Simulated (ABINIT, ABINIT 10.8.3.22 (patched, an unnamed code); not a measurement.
**A GW chain in ABINIT: KF (Pm-3m)**

Wanted: ground state, empty states, screening and self-energy for KF (Pm-3m).

Calculated with ABINIT 10.8.3.22 (patched build); LDA and many-body steps on it, plane waves.

This is a report of a sequence of runs, with most program output left out.

### 1. The starting structure

The structure is cubic, space group Pm-3m (No. 221). The conventional cell has a = 3.259 Å, b = 3.259 Å, c = 3.259 Å, α = 90.00°, β = 90.00°, γ = 90.00°. Nearest to K lie 8 F at 2.82 Å. Nearest to F lie 8 K at 2.82 Å. Farther neighbours and most contacts between anions are not listed.

Coordinates:

```cif
data_structure
_symmetry_space_group_name_H-M 'P 1'
_symmetry_Int_Tables_number 1
_cell_length_a 3.2590
_cell_length_b 3.2590
_cell_length_c 3.2590
_cell_angle_alpha 90.000
_cell_angle_beta 90.000
_cell_angle_gamma 90.000
_cell_volume 34.61
loop_
_atom_site_label
_atom_site_type_symbol
_atom_site_fract_x
_atom_site_fract_y
_atom_site_fract_z
_atom_site_occupancy
K1 K 0.00000 0.00000 0.00000 1
F2 F 0.50000 0.50000 0.50000 1
```

The cell and positions are those that the Materials Project relaxed with its own functionals (PBE, PBE+U or r2SCAN), kept fixed. This is not the form that KF usually takes at ambient conditions.

### 2. Ground state

This step: ABINIT 10.8.3.22 (patched build); DFT, LDA, plane waves, norm-conserving pseudopotentials.

The ground-state density comes first.

The input, run.abi:

```
acell 3*1.0 Angstrom
rprim 
  3.258955000000 0.000000000000 0.000000000000
  0.000000000000 3.258955000000 0.000000000000
  0.000000000000 0.000000000000 3.258955000000
ntypat 2
znucl 19 9
natom 2
typat 1 2
xred 
  0.000000000000 0.000000000000 0.000000000000
  0.500000000000 0.500000000000 0.500000000000
pp_dirpath "pseudos"
pseudos "K.upf, F.upf"
ecut 36
ngkpt 6 6 6
nshiftk 1
shiftk 0 0 0
kptopt 1
chksymbreak 0
nband 13
occopt 1
tolvrs 1e-10
nstep 60
prtwf 0
optforces 0
optstress 0
indata_prefix "in"
outdata_prefix "out"
tmpdata_prefix "tmp"
```

Started as:

```bash
abinit run.abi > log
```

Wall time 16 s (1 MPI rank of Arm Neoverse V1, shared host); peak memory 0.07 GiB.

This step gave:

```
total energy               : -1485.9620 eV
gap                        : 5.937 eV
k of the valence top       : 0.5, 0.5, 0
k of the conduction bottom : 0, 0, 0
least direct gap           : 5.988 eV
```

The gap is indirect, with the least direct gap 0.05 eV higher.

### 3. Bands along the symmetry lines

Levels along a band path, at the cheap level, show where the edges lie and whether the meshes to come will hold them.

The input, run.abi:

```
acell 3*1.0 Angstrom
rprim 
  3.258955000000 0.000000000000 0.000000000000
  0.000000000000 3.258955000000 0.000000000000
  0.000000000000 0.000000000000 3.258955000000
ntypat 2
znucl 19 9
natom 2
typat 1 2
xred 
  0.000000000000 0.000000000000 0.000000000000
  0.500000000000 0.500000000000 0.500000000000
pp_dirpath "pseudos"
pseudos "K.upf, F.upf"
ecut 36
iscf -2
irdden 1
kptopt 0
nkpt 50
kpt 
  0.00000000 0.00000000 0.00000000
  0.00000000 0.06250000 0.00000000
  0.00000000 0.12500000 0.00000000
  0.00000000 0.18750000 0.00000000
  0.00000000 0.25000000 0.00000000
  0.00000000 0.31250000 0.00000000
  0.00000000 0.37500000 0.00000000
  0.00000000 0.43750000 0.00000000
  0.00000000 0.50000000 0.00000000
  0.06250000 0.50000000 0.00000000
  0.12500000 0.50000000 0.00000000
  0.18750000 0.50000000 0.00000000
  0.25000000 0.50000000 0.00000000
  0.31250000 0.50000000 0.00000000
  0.37500000 0.50000000 0.00000000
  0.43750000 0.50000000 0.00000000
  0.50000000 0.50000000 0.00000000
  0.43750000 0.43750000 0.00000000
  0.37500000 0.37500000 0.00000000
  0.31250000 0.31250000 0.00000000
  0.25000000 0.25000000 0.00000000
  0.18750000 0.18750000 0.00000000
  0.12500000 0.12500000 0.00000000
  0.06250000 0.06250000 0.00000000
  0.00000000 0.00000000 0.00000000
  0.06250000 0.06250000 0.06250000
  0.12500000 0.12500000 0.12500000
  0.18750000 0.18750000 0.18750000
  0.25000000 0.25000000 0.25000000
  0.31250000 0.31250000 0.31250000
  0.37500000 0.37500000 0.37500000
  0.43750000 0.43750000 0.43750000
  0.50000000 0.50000000 0.50000000
  0.43750000 0.50000000 0.43750000
  0.37500000 0.50000000 0.37500000
  0.31250000 0.50000000 0.31250000
  0.25000000 0.50000000 0.25000000
  0.18750000 0.50000000 0.18750000
  0.12500000 0.50000000 0.12500000
  0.06250000 0.50000000 0.06250000
  0.00000000 0.50000000 0.00000000
  0.50000000 0.50000000 0.50000000
  0.50000000 0.50000000 0.43750000
  0.50000000 0.50000000 0.37500000
  0.50000000 0.50000000 0.31250000
  0.50000000 0.50000000 0.25000000
  0.50000000 0.50000000 0.18750000
  0.50000000 0.50000000 0.12500000
  0.50000000 0.50000000 0.06250000
  0.50000000 0.50000000 0.00000000
istwfk *1
nband 15
nbdbuf 2
tolwfr 1e-08
nstep 40
prtwf 0
prtvol 0
indata_prefix "in"
outdata_prefix "out"
tmpdata_prefix "tmp"
```

Started as:

```bash
abinit run.abi > log
```

It took 23 s on 1 MPI rank; peak memory 0.08 GiB.

This step gave:

| Quantity | Value |
| --- | --- |
| gap | 5.937 eV |
| k of the valence top | 0.5, 0.5, 0 |
| k of the conduction bottom | 0, 0, 0 |
| least direct gap | 5.988 eV |

The gap is 5.937 eV, as in the run before at this level.

Electronic bands along the path, in eV, zero at the top of the highest filled band; v1 is the highest filled band, c1 the lowest empty one:

| point | v4 | v3 | v2 | v1 | c1 | c2 | c3 | c4 |
| --- | --- | --- | --- | --- | --- | --- | --- | --- |
| Γ | -9.74 | -0.05 | -0.05 | -0.05 | 5.94 | 8.11 | 8.11 | 13.70 |
| halfway | -9.68 | -0.72 | -0.11 | -0.11 | 7.39 | 8.57 | 9.35 | 12.91 |
| X | -9.62 | -1.27 | -0.17 | -0.17 | 9.11 | 9.15 | 10.56 | 12.30 |
| halfway | -9.58 | -0.93 | -0.41 | -0.08 | 8.96 | 9.24 | 10.84 | 12.03 |
| M | -9.54 | -0.62 | -0.62 | 0.00 | 8.29 | 8.76 | 11.75 | 11.75 |
| halfway | -9.63 | -0.72 | -0.38 | -0.10 | 8.16 | 9.20 | 10.24 | 11.93 |
| Γ | -9.74 | -0.05 | -0.05 | -0.05 | 5.94 | 8.11 | 8.11 | 13.70 |
| halfway | -10.05 | -0.53 | -0.50 | -0.50 | 9.14 | 10.44 | 10.44 | 11.66 |
| R | -10.35 | -1.07 | -1.07 | -1.07 | 10.28 | 10.28 | 10.28 | 14.77 |
| halfway | -10.00 | -0.87 | -0.63 | -0.34 | 9.54 | 10.76 | 10.82 | 10.84 |
| X | -9.62 | -1.27 | -0.17 | -0.17 | 9.11 | 9.15 | 10.56 | 12.30 |
| jump to R | -10.35 | -1.07 | -1.07 | -1.07 | 10.28 | 10.28 | 10.28 | 14.77 |
| halfway | -9.96 | -0.84 | -0.84 | -0.58 | 9.29 | 10.72 | 10.84 | 10.84 |
| M | -9.54 | -0.62 | -0.62 | 0.00 | 8.29 | 8.76 | 11.75 | 11.75 |

### 4. Empty states on the mesh, 4×4×4 mesh, 35 bands

The sums over transitions need many empty states on a uniform mesh; this step solves for them.

The input, run.abi:

```
acell 3*1.0 Angstrom
rprim 
  3.258955000000 0.000000000000 0.000000000000
  0.000000000000 3.258955000000 0.000000000000
  0.000000000000 0.000000000000 3.258955000000
ntypat 2
znucl 19 9
natom 2
typat 1 2
xred 
  0.000000000000 0.000000000000 0.000000000000
  0.500000000000 0.500000000000 0.500000000000
pp_dirpath "pseudos"
pseudos "K.upf, F.upf"
ecut 36
ngkpt 4 4 4
nshiftk 1
shiftk 0 0 0
kptopt 1
chksymbreak 0
iscf -2
irdden 1
istwfk *1
nband 35
nbdbuf 4
tolwfr 1e-09
nstep 60
prtvol 0
indata_prefix "in"
outdata_prefix "out"
tmpdata_prefix "tmp"
```

Started as:

```bash
abinit run.abi > log
```

Wall time 12 s (1 MPI rank); peak memory 0.07 GiB.

Numbers from this step:

```
gap                                                           : 5.937 eV
k of the valence top                                          : 0.5, 0.5, 0
k of the conduction bottom                                    : 0, 0, 0
least direct gap                                              : 5.988 eV
k points computed                                             : 10
lowest point of the top converged band, above the valence top : 36.89 eV
```

On this mesh the gap is 5.937 eV.

### 5. Screening, 4×4×4 mesh, 31 bands, screening to 98 eV

The RPA dielectric matrix is built and inverted for each q.

This step: RPA screening on LDA, plane waves, norm-conserving pseudopotentials.

run.abi: that of step 4 with these lines changed.

```diff
@@ -20,10 +20,11 @@
 chksymbreak 0
-iscf -2
-irdden 1
 istwfk *1
-nband 35
-nbdbuf 4
-tolwfr 1e-09
-nstep 60
-prtvol 0
+occopt 1
+irdwfk 1
+optdriver 3
+nband 31
+ecuteps 3.6
+inclvkb 2
+awtr 1
+symchi 1
 indata_prefix "in"
```

Started as:

```bash
abinit run.abi > log
```

Elapsed: 12 s, on 1 MPI rank; peak memory 0.14 GiB.

Numbers from this step:

* ε∞ with local fields, on this mesh, along the program's q direction: 2.093
* the same without local fields: 2.287
* plasma frequency: 25.25 eV
* plane waves in the screening matrix: 81

Local fields lower ε∞ by 8 %. On a Γ-centred mesh this coarse the value itself is usually too large, while a short band sum pulls it down.

### 6. Self-energy, 4×4×4 mesh, 31 bands, screening to 98 eV

The self-energy is evaluated for the states that the input lists, and the levels follow from it, in one-shot runs by the linearised quasiparticle equation.

This step: G0W0 on LDA, plane waves, norm-conserving pseudopotentials.

run.abi: that of step 5 with these lines changed.

```diff
@@ -23,8 +23,17 @@
 irdwfk 1
-optdriver 3
+optdriver 4
 nband 31
+gwcalctyp 0
+ecutsigx 36
+symsigma 1
+nkptgw 2
+kptgw 
+  0.5000000000 0.5000000000 0.0000000000
+  0.0000000000 0.0000000000 0.0000000000
+bdgw 
+  6 10
+  6 11
 ecuteps 3.6
-inclvkb 2
-awtr 1
-symchi 1
+irdscr 1
+ppmodel 1
 indata_prefix "in"
```

Started as:

```bash
abinit run.abi > log
```

Run time: 4.8 s. Hardware: 1 MPI rank; peak memory 0.16 GiB.

Numbers from this step:

| Property | Result |
| --- | --- |
| G0W0 gap on the points computed | 10.03 eV |
| starting gap on the mesh | 5.937 eV |
| k of the valence top | 0.5, 0.5, 0 |
| k of the conduction bottom | 0, 0, 0 |
| Z at the valence top | 0.806 |
| Z at the conduction bottom | 0.89 |
| least direct G0W0 gap on the computed points | 10.09 eV |

The gap on the mesh goes from 5.94 eV to 10.03 eV, a correction of +4.09 eV.

Limits: finite bands, cutoff and mesh; coarse k mesh. v1 is the top filled band, c1 the lowest empty one. The levels before and after the correction (eV, zero at the valence-band top of each column):

```csv
,conduction bottom,valence top
Kohn-Sham,5.94,0.00
G0W0,10.03,0.00
```

```
                       level  energy (eV)
Kohn-Sham  (0.5 0.5 0) v3-v2       -0.622
Kohn-Sham     (0.5 0.5 0) v1        0.000
Kohn-Sham     (0.5 0.5 0) c1        8.292
Kohn-Sham     (0.5 0.5 0) c2        8.758
Kohn-Sham            Γ v3-v1       -0.051
Kohn-Sham               Γ c1        5.937
Kohn-Sham            Γ c2-c3        8.114
     G0W0  (0.5 0.5 0) v3-v2       -0.752
     G0W0     (0.5 0.5 0) v1        0.000
     G0W0     (0.5 0.5 0) c1       13.208
     G0W0     (0.5 0.5 0) c2       13.698
     G0W0            Γ v3-v1       -0.059
     G0W0               Γ c1       10.030
     G0W0            Γ c2-c3       13.152
```

### 7. Where the time went

Times are wall times on 1 MPI rank of Arm Neoverse V1, shared host, good to a factor of about two.

```
                          step   time  share  memory (GiB)
                  ground state   16 s   24 %          0.07
bands along the symmetry lines   23 s   34 %          0.08
      empty states on the mesh   12 s   18 %          0.07
                     screening   12 s   17 %          0.14
                   self-energy  4.8 s    7 %          0.16
```

### 8. Summary of results

```json
{
  "LDA gap": "5.94 eV, indirect",
  "G0W0 gap on the mesh": "10.03 eV",
  "GW settings": "4×4×4 mesh, 31 bands, screening to 98 eV, Godby-Needs plasmon pole",
  "known limits": "not at the basis limit; coarse k mesh"
}
```

What this shows: G0W0 moves the gap on the mesh from 5.94 eV to 10.03 eV (+4.09 eV), with Z of 0.81 and 0.89 at the edges. Local fields lower the RPA ε∞ on this mesh from 2.29 to 2.09; a Γ-centred mesh this coarse tends to raise both, most where the direct gap is narrow, while a short band sum lowers them. Only 2 of the mesh's irreducible points were corrected, so a valley elsewhere could overtake. Bands and cutoff are finite, so the gap is not at the basis limit. The miss can reach some tenths of an eV and take either sign; the mesh is an error of its own. In the G0W0 run levels were corrected at 2 k points alone, so a gap called «on the mesh» is the least over those, and an edge elsewhere would be missed. The 4×4×4 mesh is coarse for this cell, which bears on the long-range parts of exchange and screening.

[Paths, hosts, dates, memory and timing lines, banners, echoed tables and standing remarks are left out of the program output.]

[Logs are printed without paths, hosts, clocks, repeated set-up lines and the standing remarks that a program may print on its own settings, such as how far it seeks lower states.]

[Runs of the session that timed out or met a known fault of the program may be left out.]

[Hosts, paths, dates, database ids (printed as entryN), source tags and the programs' standing remarks are cut or masked in the printed files.]

[G0W0 gaps are taken among the corrected bands and points alone; a level outside them can change the order at an edge.]

[Where the unnamed code stands beside ABINIT at settings called matched, ABINIT's density can come from a denser mesh and the files from another edition; pairs whose starting gaps differed by over 0.03 eV were left out, so agreement reads better than it is.]
